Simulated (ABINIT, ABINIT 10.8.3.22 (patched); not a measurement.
# BaTe (Fm-3m): G0W0 with ABINIT, start to end

How does a plane-wave GW calculation on BaTe (Fm-3m) run from the first input to the gap?

Program: ABINIT 10.8.3.22 (patched build). Level of theory: PBE and many-body steps on it, plane waves. Results are calculated unless marked as measured.

The database entry behind the starting cell differs from later determinations by our own check (about 0.2 % short), so it need not match the best structure at ambient conditions.

### Step 1. The structure

Symmetry: Fm-3m, No. 225, cubic system. The conventional cell has a = 6.986 Å, b = 6.986 Å, c = 6.986 Å, α = 90.00°, β = 90.00°, γ = 90.00°. Nearest to Ba lie 6 Te at 3.49 Å. Te has 6 Ba at 3.49 Å nearest. Farther neighbours and most contacts between anions are not listed.

The cell and positions come from the Crystallography Open Database and are kept as given unless a step says otherwise. Spin-orbit coupling is left out unless a step names it.

### Step 2. Ground state

This step: ABINIT 10.8.3.22 (patched build); DFT, PBE, plane waves, norm-conserving pseudopotentials.

The ground-state density comes first.

run.abi reads:

```
acell 3*1.0 Angstrom
rprim 
  -0.000000000000 3.493000000000 3.493000000000
  3.493000000000 -0.000000000000 3.493000000000
  3.493000000000 3.493000000000 -0.000000000000
ntypat 2
znucl 56 52
natom 2
typat 1 2
xred 
  0.000000000000 0.000000000000 0.000000000000
  0.500000000000 0.500000000000 0.500000000000
pp_dirpath "pseudos"
pseudos "Ba.upf, Te.upf"
ecut 34
ngkpt 6 6 6
nshiftk 1
shiftk 0 0 0
kptopt 1
chksymbreak 0
nband 18
occopt 1
tolvrs 1e-10
nstep 60
prtwf 0
optforces 0
optstress 0
indata_prefix "in"
outdata_prefix "out"
tmpdata_prefix "tmp"
```

The run is started by

```bash
> abinit run.abi > log
```

Numbers of over 12 decimals in the logs are rounded to 6 here.

What it wrote:

```text
.Version 10.8.3.22 of ABINIT. v10.8.2 released Aug 2026.

 Symmetries : space group Fm -3 m (#225); Bravais cF (face-center cubic)
================================================================================
 Values of the parameters that define the memory need of the present run
     intxc =       0    ionmov =       0      iscf =       7    lmnmax =       6
     lnmax =       6     mgfft =      50  mpssoang =       3    mqgrid =    3001
     natom =       2  nloc_mem =       1    nspden =       1   nspinor =       1
    nsppol =       1      nsym =      48    n1xccc =    2501    ntypat =       2
    occopt =       1   xclevel =       2
-    mband =          18        mffmem =           1         mkmem =          16
       mpw =        5472          nfft =      125000          nkpt =          16
================================================================================
  Rough estimation (10% accuracy) of disk space for files :
================================================================================

--------------------------------------------------------------------------------
------------- Echo of variables that govern the present computation ------------
--------------------------------------------------------------------------------
 -outvars: echo values of preprocessed input variables --------
            acell      1.8897261259E+00  1.8897261259E+00  1.8897261259E+00 Bohr

      chksymbreak           0
             ecut      3.40000000E+01 Hartree
-          fftalg         112

              ixc     -101130
              kpt      0.00000000E+00  0.00000000E+00  0.00000000E+00
                       1.66666667E-01  0.00000000E+00  0.00000000E+00
                       3.33333333E-01  0.00000000E+00  0.00000000E+00
                       5.00000000E-01  0.00000000E+00  0.00000000E+00
                       1.66666667E-01  1.66666667E-01  0.00000000E+00
                       3.33333333E-01  1.66666667E-01  0.00000000E+00
                       5.00000000E-01  1.66666667E-01  0.00000000E+00
                      -3.33333333E-01  1.66666667E-01  0.00000000E+00
                      -1.66666667E-01  1.66666667E-01  0.00000000E+00
   [... 5 further rows ...]
                      -3.33333333E-01  3.33333333E-01  1.66666667E-01
                      -3.33333333E-01  5.00000000E-01  1.66666667E-01
         kptrlatt        6    0    0      0    6    0      0    0    6
          kptrlen      5.60097586E+01
P           mkmem          16
            natom           2
            nband          18
            ngfft          50      50      50
             nkpt          16
            nstep          60
             nsym          48
           ntypat           2
              occ      2.000000  2.000000  2.000000  2.000000  2.000000  2.000000
                       2.000000  2.000000  2.000000  2.000000  2.000000  2.000000
                       2.000000  0.000000  0.000000  0.000000  0.000000  0.000000
        optforces           0
        optstress           0
            prtwf           0
            rprim     -0.0000000000E+00  3.4930000000E+00  3.4930000000E+00
[...]
spgroup         225

           tolvrs      1.00000000E-10

             xred      0.0000000000E+00  0.0000000000E+00  0.0000000000E+00
[...]
znucl       56.00000   52.00000

================================================================================

 chkinp: Checking input parameters for consistency.

================================================================================
== DATASET  1 ==================================================================
-   mpi_nproc: 1, omp_nthreads: -1 (-1 if OMP is not activated)

--- !DatasetInfo
iteration_state: {dtset: 1, }
dimensions: {natom: 2, nkpt: 16, mband: 18, nsppol: 1, nspinor: 1, nspden: 1, mpw: 5472, }
cutoff_energies: {ecut:  34.0, pawecutdg:  -1.0, }
electrons: {nelect:   2.60000000E+01, charge:   0.00000000E+00, occopt:   1.00000000E+00, tsmear:   1.00000000E-02, }

 Real(R)+Recip(G) space primitive vectors, cartesian coordinates (Bohr,Bohr^-1):
 R(1)=  0.0000000  6.6008134  6.6008134  G(1)= -0.0757482  0.0757482  0.0757482
 R(2)=  6.6008134  0.0000000  6.6008134  G(2)=  0.0757482 -0.0757482  0.0757482
 R(3)=  6.6008134  6.6008134  0.0000000  G(3)=  0.0757482  0.0757482 -0.0757482
 Unit cell volume ucvol=  5.7520461E+02 bohr^3
 Angles (23,13,12)=  6.00000000E+01  6.00000000E+01  6.00000000E+01 degrees

 getcut: wavevector=  0.0000  0.0000  0.0000  ngfft=  50  50  50
         ecut(hartree)=     34.000   => boxcut(ratio)=   2.04139

--- Pseudopotential description ------------------------------------------------
- Ba Generated using ONCVPSP code by D. R. Hamann
- 56.00000  10.00000  171031                  znucl, zion, pspdat
12 -101130 2 -1 1958                          pspcod,pspxc,lmax,lloc,mmax
     nproj     2     2     2
  pspatm : epsatm=   26.75150155
         --- l  ekb(1:nproj) -->
[...]
pspatm: atomic psp has been read  and splines computed

- Te Generated using ONCVPSP code by D. R. Hamann
- 52.00000  16.00000  171031                  znucl, zion, pspdat
12 -101130 2 -1 1294                          pspcod,pspxc,lmax,lloc,mmax
     nproj     2     2     2
  pspatm : epsatm=   36.72599971
         --- l  ekb(1:nproj) -->
[...]
2   -5.988876   -1.858037
 pspatm: atomic psp has been read  and splines computed

   1.65041503E+03                                ecore*ucvol(ha*bohr**3)
--------------------------------------------------------------------------------

_setup2: Arith. and geom. avg. npw (full set) are    5446.310    5446.290

================================================================================

--- !BeginCycle
iteration_state: {dtset: 1, }
solver: {iscf: 7, nstep: 60, nline: 4, wfoptalg: 0, }
tolerances: {tolvrs: 1.00E-10, }

     iter   Etot(hartree)      deltaE(h)  residm     vres2
 ETOT  1  -132.97087264601    -1.330E+02 7.072E-01 5.501E+01
 ETOT  2  -133.08011765568    -1.092E-01 4.612E-03 3.914E+00
 ETOT  3  -133.08074402049    -6.264E-04 4.255E-04 1.136E-01
 ETOT  4  -133.08074975497    -5.734E-06 4.372E-04 1.364E-02
 ETOT  5  -133.08075025555    -5.006E-07 3.298E-04 1.105E-03
 ETOT  6  -133.08075030387    -4.832E-08 2.112E-04 3.496E-05
 ETOT  7  -133.08075030570    -1.838E-09 2.023E-04 5.820E-07
 ETOT  8  -133.08075030582    -1.120E-10 1.169E-04 2.521E-08
 ETOT  9  -133.08075030581     2.473E-12 1.058E-04 2.196E-10
 ETOT 10  -133.08075030581     4.178E-12 5.779E-05 2.127E-12

 At SCF step   10       vres2   =  2.13E-12 < tolvrs=  1.00E-10 =>converged.

--- !ResultsGS
iteration_state: {dtset: 1, }
comment   : Summary of ground state results
lattice_vectors:
- [ -0.0000000,   6.6008134,   6.6008134, ]
- [  6.6008134,  -0.0000000,   6.6008134, ]
- [  6.6008134,   6.6008134,  -0.0000000, ]
lattice_lengths: [   9.33496,    9.33496,    9.33496, ]
lattice_angles: [ 60.000,  60.000,  60.000, ] # degrees, (23, 13, 12)
lattice_volume:   5.7520461E+02
convergence: {deltae:  4.178E-12, res2:  2.127E-12, residm:  5.779E-05, diffor:  0.000E+00, }
etotal    :  -1.33080750E+02
entropy   :   0.00000000E+00
fermie    :   1.33616166E-01
cartesian_stress_tensor: null
pressure_GPa: null
xred      :
- [  0.0000E+00,   0.0000E+00,   0.0000E+00, Ba]
- [  5.0000E-01,   5.0000E-01,   5.0000E-01, Te]
cartesian_forces: null
force_length_stats: {min: null, max: null, mean: null, }

 Integrated electronic density in atomic spheres:
 ------------------------------------------------
 Atom  Sphere_radius  Integrated_density
    1        2.00000          5.18771029
    2        2.00000         11.93049629
================================================================================

 ----iterations are completed or convergence reached----

 Mean square residual over all n,k,spin=   24.467E-08; max=  57.793E-06
 reduced coordinates (array xred) for    2 atoms
       0.000000000000      0.000000000000      0.000000000000
       0.500000000000      0.500000000000      0.500000000000
 rms dE/dt=  0.0000E+00; max dE/dt=  0.0000E+00; dE/dt below (all hartree)
    1       0.000000000000      0.000000000000      0.000000000000
    2       0.000000000000      0.000000000000      0.000000000000

 cartesian coordinates (angstrom) at end:
    1      0.000000     0.000000     0.000000
    2      3.493000     3.493000     3.493000
 length scales=  1.889726125908  1.889726125908  1.889726125908 bohr
              =  1.000000000000  1.000000000000  1.000000000000 angstroms
 prteigrs : about to open file out_EIG
 Fermi (or HOMO) energy (hartree) =   0.13362   Average Vxc (hartree)=  -0.31650
 Eigenvalues (hartree) for nkpt=  16  k points:
 kpt#   1, nband= 18, wtk=  0.00463, kpt=  0.0000  0.0000  0.0000 (reduced coord)
  -1.15237   -1.15237   -1.15202   -1.15202   -1.15202   -0.85830   -0.31210   -0.31210
  -0.31210   -0.21706    0.13362    0.13362    0.13362    0.24209    0.24232    0.24232
   0.24232    0.26525
 prteigrs : prtvol=0 or 1, do not print more k-points.

--- !EnergyTerms
iteration_state     : {dtset: 1, }
comment             : Components of total free energy in Hartree
kinetic             :  6.34345605591481E+01
hartree             :  3.49334269129719E+01
xc                  : -3.13434057337856E+01
Ewald energy        : -7.50258079633520E+01
psp_core            :  2.86926602702959E+00
local_psp           : -1.01971350045414E+02
non_local_psp       : -2.59774400624060E+01
total_energy        : -1.33080750305808E+02
total_energy_eV     : -3.62131169847631E+03
band_energy         : -1.49672873647020E+01

== END DATASET(S) ==============================================================
================================================================================

 -outvars: echo values of variables after computation  --------
           etotal     -1.3308075031E+02
            nband          18
             nkpt          16
          spgroup         225
 [... the other variables as echoed above ...]

 Calculation completed.
```

Run time: 50 s. Hardware: 1 MPI rank of Intel Xeon Platinum 8488C (Sapphire Rapids), shared host; peak memory 0.11 GiB.

This step gave:

```yaml
total_energy: -3621.3117 eV
gap: 1.541 eV
k_of_the_valence_top: 0, 0, 0
k_of_the_conduction_bottom: 0.5, 0.5, 0
least_direct_gap: 1.914 eV
```

The gap is indirect, with the least direct gap 0.37 eV higher.

[end of part 1 of 3]

[Paths, hosts, dates, memory and timing lines, banners, echoed tables and standing remarks are left out of the program output.]

[Logs are printed without paths, hosts, clocks, repeated set-up lines and the standing remarks that a program may print on its own settings, such as how far it seeks lower states.]

[Runs of the session that timed out or met a known fault of the program may be left out.]

[Hosts, paths, dates, database ids (printed as entryN), source tags and the programs' standing remarks are cut or masked in the printed files.]

[G0W0 gaps are taken among the corrected bands and points alone; a level outside them can change the order at an edge.]

[Where the unnamed code stands beside ABINIT at settings called matched, ABINIT's density can come from a denser mesh and the files from another edition; pairs whose starting gaps differed by over 0.03 eV were left out, so agreement reads better than it is.]
